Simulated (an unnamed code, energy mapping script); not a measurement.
# EuCd2Sb2: J from the energies of magnetic orders

Aim: the exchange couplings of EuCd2Sb2 from the energies of a few collinear orders, and the ordering temperature that they give.

Method: PBE with U = 6 eV on Eu f, ortho-atomic projectors; plane waves, U on orthogonalised atomic orbitals unless named otherwise, collinear spin, no spin–orbit coupling, in the unnamed code.

### 1. Set-up

It takes space group P-3m1 (No. 164, trigonal). Conventional cell: a = 4.744 Å, b = 4.744 Å, c = 7.705 Å, α = 90.00°, β = 90.00°, γ = 120.00°. Eu has 6 Sb at 3.33 Å nearest. Cd has 4 Sb at 2.89 to 3.00 Å nearest. Nearest to Sb lie 4 Cd at 2.89 to 3.00 Å and 3 Eu at 3.33 Å. Farther neighbours are not listed.

The cell comes from a database of computed structures, and need not be the one that the compound takes in experiment.

The U corrects the self-interaction that lets semilocal functionals spread d and f electrons too far. Its value here is typed, not computed.

### 2. Probe run

One run in the crystal's own cell, under PBE with U = 5.4 eV on Eu f, ortho-atomic projectors, shows which elements keep a moment. Transition or f elements with 0.3 μB or more enter the spin model; moments induced on other atoms do not.

Contents of input.yaml:

```yaml
crystal:
  lattice:
    - [4.743921585, 0.0, 0.0]
    - [-2.371960792, 4.108356606, 0.0]
    - [0.0, 0.0, 7.70451817]
  atoms:
    - { symbol: Eu, position: [0.0, 0.0, 0.0], spin: 7.0 }
    - { symbol: Cd, position: [0.666666667, 0.333333333, 0.36530419] }
    - { symbol: Cd, position: [0.333333333, 0.666666667, 0.63469581] }
    - { symbol: Sb, position: [0.666666667, 0.333333333, 0.75441209] }
    - { symbol: Sb, position: [0.333333333, 0.666666667, 0.24558791] }
magnetization:
  spin_polarized: true
kpoints:
  mp_grid: { grid: [7, 7, 4] }
hamiltonian:
  xc: pbe
  hubbard:
    sites: [{ species: Eu, l: f, u_eff: 5.4 }]
    projectors: ortho-atomic
scf:
  occupations: { method: fermi_dirac, width: 0.1 }
output:
  eigenvalues: true
```

Run with:

```
> dft run input.yaml --threads 4 --pin off --max-ram 8192MiB --backend cpu --events-out ev --progress --plain --runs-dir out
```

Numbers of over 12 decimals in the logs are rounded to 6 here.

The log of the run:

```text
Engine: dft, aarch64-unknown-linux-gnu
Pseudopotentials: kind: paw
Pseudopotential: Eu, paw, valence charge 17, recommended cutoff 420 eV (normal), Eu.paw
Pseudopotential: Cd, paw, valence charge 20, recommended cutoff 420 eV (normal), Cd.paw
Pseudopotential: Sb, paw, valence charge 15, recommended cutoff 420 eV (normal), Sb.paw
Functional definition: PBE
  parameter kappa = 0.804
  parameter beta = 0.066725
  exchange = pbe_x(kappa = kappa, mu = beta*pi^2/3)
  correlation = pbe_c(beta = beta)
Crystal: 5 atoms, lattice volume = 150.159 Å³
Basis set: ecut = 420 eV, 2875 PW (Γ)
Bands: 57, of which v1, the nominal top of the filled ones, is band 44 counted from 1 (43 counted from 0)
Symmetry: 12 space group operations
Space group: P-3m1 (ITA 164), of the structure as read, at distance tolerance 5.3e-5 Å
Magnetic group: BNS 164.85 (UNI 1315), of the structure as read, at distance tolerance 5.3e-5 Å
k-points: 28 of 196
Non-local potential: Eu, projectors of the file, l = 0: 3, l = 1: 2, l = 2: 2, l = 3: 3
Non-local potential: Cd, projectors of the file, l = 0: 3, l = 1: 2, l = 2: 2, l = 3: 1
Non-local potential: Sb, projectors of the file, l = 0: 2, l = 1: 2, l = 2: 2, l = 3: 2
PAW form: soft (Blöchl's): semilocal exchange-correlation on the pseudo side does not see the compensation charge
PAW one-centre angular grid: Eu, 590 points (default); XC on 64 Gauss nodes
PAW one-centre angular grid: Cd, 590 points (default); XC on 64 Gauss nodes
PAW one-centre angular grid: Sb, 590 points (default); XC on 64 Gauss nodes
Initial density: superposition of atomic densities (chi_scale 0.1, normalization cell, long waves kept (reshape's long-wave potential 0.11 eV rms))
Initial wavefunctions: pseudopotential atomic-orbital guess
Functional: x = pbe(κ = 0.804, μ = 0.219515), c = pbe(β = 0.066725)
SCF iter   1: F=—  HF=-38245.079261 eV  |F-HF|=—  |Δ(HF+E_count)|=         —  Δρ=3.63e-2 (↑3.63e-2 ↓2.05e-2)  dr2=2.44e0  dr2_m=5.73e-1  M=6.963 μB ∫|m|=7.118 μB  β_m=0.30  ethr=3.10e-3  ⟨swp⟩=6.3  Hψ=11743  notcnv=0  defer=5
preconditioner: auto → Kerker (q_TF=auto, 2.491 Å⁻¹)  [metal: Δε(μ)=0.147 eV  Ē_g=10.900 eV  σ=0.100 eV  W_gap=0.35  n_scr=36 (ndim 8)  ℏωp=20.6 eV  f_vac=0.035  D(μ)=0.43/eV (n_scr^D=0)]
spin=Collinear: Kerker preconditioning applied to the charge; magnetization (m = ρ↑ − ρ↓) channel mixes plain (no charge-response kernel on spin).
SCF iter   2: F=—  HF=-38245.343613 eV  |F-HF|=—  |Δ(HF+E_count)|=   2.64e-1  Δρ=2.44e-2 (↑2.44e-2 ↓1.42e-2)  dr2=1.28e0  dr2_m=2.59e-1  M=6.981 μB ∫|m|=7.161 μB  β_m=0.51  ethr=2.81e-3  ⟨swp⟩=3.6  Hψ=6005  notcnv=0  defer=2
[...]
SCF iter   3: F=—  HF=-38246.696375 eV  |F-HF|=—  |Δ(HF+E_count)|=   1.74e-5  Δρ=6.30e-5 (↑6.30e-5 ↓5.90e-5)  dr2=7.38e-5  dr2_m=1.19e-7  M=6.991 μB ∫|m|=7.197 μB  β_m=0.42  ethr=1.48e-7  ⟨swp⟩=1.5  Hψ=3399  notcnv=0
SCF iter   4: F=—  HF=-38246.696367 eV  |F-HF|=—  |Δ(HF+E_count)|=   7.86e-6  Δρ=2.96e-5 (↑2.92e-5 ↓2.96e-5)  dr2=2.97e-5  dr2_m=4.45e-9  M=6.991 μB ∫|m|=7.197 μB  β_m=0.58  ethr=8.49e-8  ⟨swp⟩=1.2  Hψ=3227  notcnv=0
SCF iter   5: F=—  HF=-38246.696365 eV  |F-HF|=—  |Δ(HF+E_count)|=   2.38e-6  Δρ=1.15e-5 (↑1.15e-5 ↓1.02e-5)  dr2=3.20e-6  dr2_m=1.02e-8  M=6.991 μB ∫|m|=7.198 μB  β_m=0.67  ethr=3.42e-8  ⟨swp⟩=2.1  Hψ=4279  notcnv=0
SCF iter   6: F=—  HF=-38246.696365 eV  |F-HF|=—  |Δ(HF+E_count)|=   2.31e-7  Δρ=5.01e-6 (↑5.01e-6 ↓4.89e-6)  dr2=5.61e-7  dr2_m=2.56e-9  M=6.991 μB ∫|m|=7.198 μB  β_m=0.84  ethr=3.67e-9  ⟨swp⟩=2.0  Hψ=4070  notcnv=0
SCF iter   7: F=-38246.696365 eV  HF=-38246.696365 eV  |F-HF|=3.42e-9  |Δ(HF+E_count)|=   8.44e-8  Δρ=2.23e-6 (↑2.23e-6 ↓2.21e-6)  dr2=8.00e-8  dr2_m=5.90e-11  M=6.991 μB ∫|m|=7.198 μB  ethr=1.15e-10  ⟨swp⟩=4.6  Hψ=10880  notcnv=0
SCF 1 converged in 7 iterations: F = -38246.696365 eV  dr2 = 8.00e-8
[...]
SCF converged after 14 iterations (7 of them in the search for the orbital order of the open f shells)
Magnetization: 6.9913 μB (46.9957 up, 40.0043 down)
Absolute magnetization: 7.1994 μB (∫|ρ↑−ρ↓|, with the PAW one-centre terms)
Spin contamination: 0.0292 ħ² per cell (⟨S²⟩ above its minimum at these occupations)
Per-site moments (μB) at R_I (Å): [(6.949803, 1.373184), (-0.00708726, 1.192142), (-0.00708726, 1.192142), (-0.024691, 1.192142), (-0.024691, 1.192142)]
Free energy (F): -38246.696365 eV
Harris-Foulkes:  -38246.696365 eV  (|F-HF|=3.42e-9)
Internal energy: -38246.687082 eV  (E = F + TS)
E sigma→0 (E₀):  -38246.691723 eV
Entropy (-TS):   -0.009283 eV (-1.857 meV/atom)
Fermi energy:    10.438886 eV
--- Per-component energies (eV) ---
  E_band       = -1293.327142
  E_kinetic    = 1773.817187
  E_local      = -12720.213520  (includes V_loc(G=0)·N_el)
  E_nonlocal   = 1274.409674
  E_hartree    = 5768.174307
  E_xc         = -807.123175
  E_vxc        = -838.284681  (∫ρ·V_xc dr)
  E_hubbard    = 0.117747  (on-site DFT+U / exact-exchange correction)
  E_vhub       = -18.590160  (the Hubbard potential's part of the band-sum identity)
  E_paw        = -23711.496784  (= ΣΔE_a)
  E_vpaw       = -2300.813879  (= ΣTr[D̂ρ^β])
  E_aug_tail   = 0.000023  (compensation charges beyond the density's cutoff)
  E_ewald      = -9824.372541
  E_smearing   = -0.009283  (= −TS)
  E_closure    = -0.000000  (closes the sum)
  Σ components = -38246.696365   (vs F -38246.696365, Δ=0.00e0)
--- Band table (eV; the first three rows and the last of 56) ---
  k-point 0 ↑: bands = [... 40 lower, 8.4960, 8.5415, 8.9179, 8.9179, 10.3011, 10.5688, 10.5688, 10.7353, ... 9 higher]
  k-point 1 ↑: bands = [... 40 lower, 8.4961, 8.5414, 9.0649, 9.0649, 9.3820, 10.2542, 10.2542, 10.3825, ... 9 higher]
  k-point 2 ↑: bands = [... 40 lower, 8.4965, 8.5415, 8.6269, 9.2850, 9.2850, 9.9049, 9.9049, 10.3766, ... 9 higher]
  k-point 27 ↓: bands = [... 40 lower, 11.9595, 12.0203, 13.5349, 13.8937, 13.9695, 14.3157, 14.6652, 15.5267, ... 9 higher]
Occupation matrices written to <dir>
```

It took 19 s on 4 threads of Arm Neoverse V2, shared host; peak memory 0.74 GiB.

Spin moment in the sphere by atom:

```csv
atom,spin moment in the sphere (μB)
Eu1,6.95
Cd2,-0.01
Cd3,-0.01
Sb4,-0.02
Sb5,-0.02
```

The run ends ferromagnetic; Eu carries the moments.

### 3. A run to fix the orbital filling

A corrected shell can settle in several orbital fillings. One parallel run, with an occupation width a fifth wider than the orders use, therefore is to supply the occupation matrices. All orders start from them.

Edit input.yaml of step 2 so:

```diff
@@ -18,6 +18,6 @@
   hubbard:
-    sites: [{ species: Eu, l: f, u_eff: 5.4 }]
+    sites: [{ species: Eu, l: f, u_eff: 6.0 }]
     projectors: ortho-atomic
 scf:
-  occupations: { method: fermi_dirac, width: 0.1 }
+  occupations: { method: fermi_dirac, width: 0.12 }
 output:
```

The log of the run:

```text
[...]
Crystal: 5 atoms, lattice volume = 150.159 Å³
Basis set: ecut = 420 eV, 2875 PW (Γ)
Bands: 57, of which v1, the nominal top of the filled ones, is band 44 counted from 1 (43 counted from 0)
Symmetry: 12 space group operations
[...]
k-points: 28 of 196
[...]
SCF iter   1: F=—  HF=-38245.007224 eV  |F-HF|=—  |Δ(HF+E_count)|=         —  Δρ=3.77e-2 (↑3.77e-2 ↓2.05e-2)  dr2=2.64e0  dr2_m=6.02e-1  M=6.970 μB ∫|m|=7.134 μB  β_m=0.30  ethr=3.10e-3  ⟨swp⟩=6.3  Hψ=11747  notcnv=0  defer=6
[...]
SCF iter   7: F=-38246.685930 eV  HF=-38246.685930 eV  |F-HF|=3.28e-8  |Δ(HF+E_count)|=   7.18e-8  Δρ=2.29e-6 (↑2.29e-6 ↓2.09e-6)  dr2=6.72e-8  dr2_m=4.72e-10  M=6.994 μB ∫|m|=7.200 μB  ethr=1.15e-10  ⟨swp⟩=4.6  Hψ=10554  notcnv=0
SCF 1 converged in 7 iterations: F = -38246.685930 eV  dr2 = 6.72e-8
[...]
SCF converged after 15 iterations (8 of them in the search for the orbital order of the open f shells)
Magnetization: 6.9938 μB (46.9969 up, 40.0031 down)
Absolute magnetization: 7.2013 μB (∫|ρ↑−ρ↓|, with the PAW one-centre terms)
[...]
Per-site moments (μB) at R_I (Å): [(6.953528, 1.373184), (-0.00712977, 1.192142), (-0.00712977, 1.192142), (-0.024488, 1.192142), (-0.024488, 1.192142)]
Free energy (F): -38246.685930 eV
[...]
Internal energy: -38246.670946 eV  (E = F + TS)
E sigma→0 (E₀):  -38246.678438 eV
Entropy (-TS):   -0.014983 eV (-2.997 meV/atom)
Fermi energy:    10.448752 eV
[...]
--- Band table (eV; the first three rows and the last of 56) ---
  k-point 0 ↑: bands = [... 40 lower, 8.2352, 8.2803, 8.9183, 8.9183, 10.2831, 10.5537, 10.5537, 10.7287, ... 9 higher]
  k-point 1 ↑: bands = [... 40 lower, 8.2354, 8.2803, 9.0617, 9.0617, 9.3443, 10.2372, 10.2372, 10.3798, ... 9 higher]
  k-point 2 ↑: bands = [... 40 lower, 8.2595, 8.2803, 8.3882, 9.2858, 9.2858, 9.8807, 9.8807, 10.3766, ... 9 higher]
  k-point 27 ↓: bands = [... 40 lower, 11.9605, 12.0215, 13.5400, 13.8977, 13.9747, 14.3192, 14.6689, 15.5310, ... 9 higher]
Occupation matrices written to <dir>
```

Elapsed: 21 s, on 4 threads; peak memory 0.74 GiB; 78 s of CPU time.

This step gave:

```yaml
final_state: ferromagnetic
electrons_in_the_corrected_shells: 6.975 e
largest_moment: 6.954 μB
```

### 4. Order 1: parallel, cell A of 10 atoms

The parallel order is the zero of energy for this cell and mesh.

Contents of input.yaml:

```yaml
crystal:
  lattice:
    - [-4.743921585, 0.0, 0.0]
    - [1.0e-09, 8.216713212, 0.0]
    - [2.371960792, -4.108356606, -7.70451817]
  atoms:
    - { symbol: Eu, position: [0.0, 0.0, 0.0], spin: 7.0 }
    - { symbol: Eu, position: [0.5, 0.5, 0.0], spin: 7.0 }
    - { symbol: Cd, position: [0.317347904, 0.984014572, 0.63469581] }
    - { symbol: Cd, position: [0.817347905, 0.484014572, 0.63469581] }
    - { symbol: Cd, position: [0.682652096, 0.015985429, 0.36530419] }
    - { symbol: Cd, position: [0.182652095, 0.515985428, 0.36530419] }
    - { symbol: Sb, position: [0.122793954, 0.789460622, 0.24558791] }
    - { symbol: Sb, position: [0.622793955, 0.289460622, 0.24558791] }
    - { symbol: Sb, position: [0.877206045, 0.210539378, 0.75441209] }
    - { symbol: Sb, position: [0.377206045, 0.710539378, 0.75441209] }
magnetization:
  spin_polarized: true
kpoints:
  mp_grid: { grid: [7, 4, 7] }
hamiltonian:
  xc: pbe
  hubbard:
    sites:
      - { species: Eu, l: f, u_eff: 6.0 }
      - { site: 0, l: f, u_eff: 6.0, starting_ns: [{ spin: up, occupation_matrix: eu1_major }, { spin: down, occupation_matrix: eu1_minor }] }
      - { site: 1, l: f, u_eff: 6.0, starting_ns: [{ spin: up, occupation_matrix: eu1_major }, { spin: down, occupation_matrix: eu1_minor }] }
    projectors: ortho-atomic
    occupation_matrices:
      eu1_major:
        matrix:
          - [0.996, 0.0, 0.0, 0.0, 0.0, 0.0, 0.001]
          - [0.0, 0.995, 0.0, 0.0, -0.001, 0.0, 0.0]
          - [0.0, 0.0, 0.995, -0.001, 0.0, 0.0, 0.0]
          - [0.0, 0.0, -0.001, 0.994, 0.0, 0.0, 0.0]
          - [0.0, -0.001, 0.0, 0.0, 0.994, 0.0, 0.0]
          - [0.0, 0.0, 0.0, 0.0, 0.0, 0.996, 0.0]
          - [0.001, 0.0, 0.0, 0.0, 0.0, 0.0, 0.995]
      eu1_minor:
        matrix:
          - [0.001, 0.0, 0.0, 0.0, 0.0, 0.0, 0.0]
          - [0.0, 0.001, 0.0, 0.0, 0.0, 0.0, 0.0]
          - [0.0, 0.0, 0.001, 0.0, 0.0, 0.0, 0.0]
          - [0.0, 0.0, 0.0, 0.002, 0.0, 0.0, 0.0]
          - [0.0, 0.0, 0.0, 0.0, 0.002, 0.0, 0.0]
          - [0.0, 0.0, 0.0, 0.0, 0.0, 0.001, 0.0]
          - [0.0, 0.0, 0.0, 0.0, 0.0, 0.0, 0.001]
scf:
  occupations: { method: fermi_dirac, width: 0.1 }
output:
  eigenvalues: true
  write_density: true
  write_potential: true
  elf: true
  volumetric_format: npy
```

The log of the run:

```text
[...]
Crystal: 10 atoms, lattice volume = 300.318 Å³
Basis set: ecut = 420 eV, 5811 PW (Γ)
Bands: 113, of which v1, the nominal top of the filled ones, is band 87 counted from 1 (86 counted from 0)
Symmetry: 8 space group operations
[...]
k-points: 60 of 196
[...]
Starting moments: Σ|m| = 14 μB on 2 of 10 sites
[...]
SCF iter   1: F=—  HF=-76491.995722 eV  |F-HF|=—  |Δ(HF+E_count)|=         —  Δρ=1.70e-1 (↑1.70e-1 ↓1.27e-1)  dr2=1.59e1  dr2_m=6.01e1  M=14.059 μB ∫|m|=15.377 μB  β_m=1.00  ethr=3.10e-3  ⟨swp⟩=6.2  Hψ=47047  notcnv=0  defer=7
[...]
SCF iter  11: F=—  HF=-76493.346078 eV  |F-HF|=—  |Δ(HF+E_count)|=   3.20e-2  Δρ=4.36e-4 (↑4.36e-4 ↓5.97e-5)  dr2=3.48e-4  dr2_m=1.44e-4  M=13.982 μB ∫|m|=14.401 μB  β_m=0.30  ethr=1.52e-7  ⟨swp⟩=2.6  Hψ=22061  notcnv=0  defer=1265
[...]
spin-set hold released at iteration 11 (site moments contracting): the magnetisation degrees of freedom join the quasi-Newton model from the next iteration; the mixer history was flushed
SCF iter  12: F=—  HF=-76493.360728 eV  |F-HF|=—  |Δ(HF+E_count)|=   1.46e-2  Δρ=2.24e-4 (↑2.24e-4 ↓1.04e-4)  dr2=4.01e-5  dr2_m=6.78e-5  M=13.982 μB ∫|m|=14.402 μB  β_m=0.65  ethr=1.52e-7  ⟨swp⟩=2.0  Hψ=20831  notcnv=0  defer=1265
[...]
SCF iter  17: F=-76493.375838 eV  HF=-76493.375838 eV  |F-HF|=8.03e-9  |Δ(HF+E_count)|=   2.07e-7  Δρ=1.30e-6 (↑1.30e-6 ↓1.11e-6)  dr2=4.32e-8  dr2_m=8.72e-10  M=13.982 μB ∫|m|=14.401 μB  ethr=5.75e-11  ⟨swp⟩=15.4  Hψ=67517  notcnv=0
SCF 1 converged in 17 iterations: F = -76493.375838 eV  dr2 = 4.32e-8
[...]
SCF converged after 17 iterations
Magnetization: 13.9822 μB (93.9911 up, 80.0089 down)
Absolute magnetization: 14.4044 μB (∫|ρ↑−ρ↓|, with the PAW one-centre terms)
[...]
Per-site moments (μB) at R_I (Å): [(6.953398, 1.373184), (6.953398, 1.373184), (-0.00729878, 1.192142), (-0.00729878, 1.192142), (-0.00729878, 1.192142), (-0.00729878, 1.192142), (-0.024862, 1.192142), (-0.024862, 1.192142), (-0.024862, 1.192142), (-0.024862, 1.192142)]
Free energy (F): -76493.375838 eV
[...]
Internal energy: -76493.358265 eV  (E = F + TS)
E sigma→0 (E₀):  -76493.367052 eV
Entropy (-TS):   -0.017573 eV (-1.757 meV/atom)
Fermi energy:    10.450901 eV
[...]
--- Specified on-site occupations, and those of the state reported ---
  electrons in the specified blocks: 13.9480 specified, 13.9494 found
  site 1 (l=f) ↓: largest change of an orbital's occupation 0.0009; electrons 0.0090 specified, 0.0077 found; spectral distance 0.0013
[...]
site 1 (l=f) ↑: largest change of an orbital's occupation 0.0006; electrons 6.9650 specified, 6.9671 found; spectral distance 0.0012
[...]
--- Band table (eV; the first three rows and the last of 120) ---
  k-point 0 ↑: bands = [... 83 lower, 8.2443, 8.2473, 8.2658, 8.2812, 8.9184, 8.9185, 9.4447, 9.5983, ... 22 higher]
  k-point 1 ↑: bands = [... 83 lower, 8.2443, 8.2567, 8.2670, 8.2811, 8.9679, 8.9680, 9.3131, 9.3724, ... 22 higher]
  k-point 2 ↑: bands = [... 83 lower, 8.2465, 8.2685, 8.2811, 8.4253, 8.7990, 9.1008, 9.1009, 9.1601, ... 22 higher]
  k-point 59 ↓: bands = [... 83 lower, 12.1406, 12.1819, 12.6949, 12.9881, 13.4573, 13.8854, 14.0637, 14.8702, ... 22 higher]
Occupation matrices written to <dir>
```

The job ended after 2.1 min (4 threads; peak memory 3.3 GiB; 8.2 min of CPU time).

Spin moment in the sphere by atom:

```csv
atom,spin moment in the sphere (μB)
Eu1,6.95
Eu2,6.95
Cd3,-0.01
Cd4,-0.01
Cd5,-0.01
Cd6,-0.01
Sb7,-0.02
Sb8,-0.02
Sb9,-0.02
Sb10,-0.02
```

The run ends ferromagnetic.

Spin density in the ac plane at fractional y = 0.500, with atoms of Eu and Cd within 0.2 Å of it.

Ten even steps from '_' (0 e/Å³) to '@' (15 e/Å³), each cell a mean:
```
__________..++**::__________
____________..______________
____________________________
____________________________
____________________________
____________________________
____________________________
____________________________
____________________________
____________________________
____________________________
____________________________
____________________________
____________________________
____________________________
____________________________
____________________________
____________________________
____________________________
____________________________
____________________________
____________________________
____________..--::__________
__________..**@@==__________
```
Columns run along a (4.7 Å), rows up along c (9.0 Å). Atoms in or near the plane, at fractional coordinates: Eu at (0.50, 0.00), Cd at (0.82, 0.63), Cd at (0.18, 0.37).

ELF in the ac plane at fractional y = 0.500, with atoms of Eu and Cd within 0.2 Å of it. It is the smooth field of the valence electrons, not physical close to the nuclei.

Ten even steps from '_' (0.05) to '@' (0.84), each cell a mean:
```
______::##%%====%%%%--______
..____..**%%@@@@%%==______..
..______--++**++::______....
....________..________....::
............................
....::----==----::....::::::
::..::==++++++==::..--==++==
--..--++++++++--..::++%%%%++
::::--++++++==::::==##@@%%++
..::--======--::..--**##**--
..::::------::....::--==--..
............................
....::::::......::::::::::..
..--++++==::..::--====----..
--**%%%%++--..--==++++==--..
==##@@%%++::::==++++++==::..
--++**++--..::==++++++==::..
::----::..::--====++==--::..
............::::::::::::....
..........______________....
..::..______..----::______..
....______--##%%%%##--______
..______==%%%%##%%%%++______
______..##%%--__++%%++______
```
Columns run along a (4.7 Å), rows up along c (9.0 Å). Atoms in or near the plane, at fractional coordinates: Eu at (0.50, 0.00), Cd at (0.82, 0.63), Cd at (0.18, 0.37).

(Continued in part 2 of 3.)

[Logs and program files are shortened in this print: banners, set-up blocks, solver, clock and traceback lines can be left out without a mark of their own.]

[Logs are printed without paths, hosts, clocks, repeated set-up lines and the standing remarks that a program may print on its own settings, such as how far it seeks lower states.]

[Hosts, paths, dates, database ids (printed as entryN), source tags and the programs' standing remarks are cut or masked in the printed files.]

[Where a cell is said to come from a database of computed structures, the database is the Materials Project.]
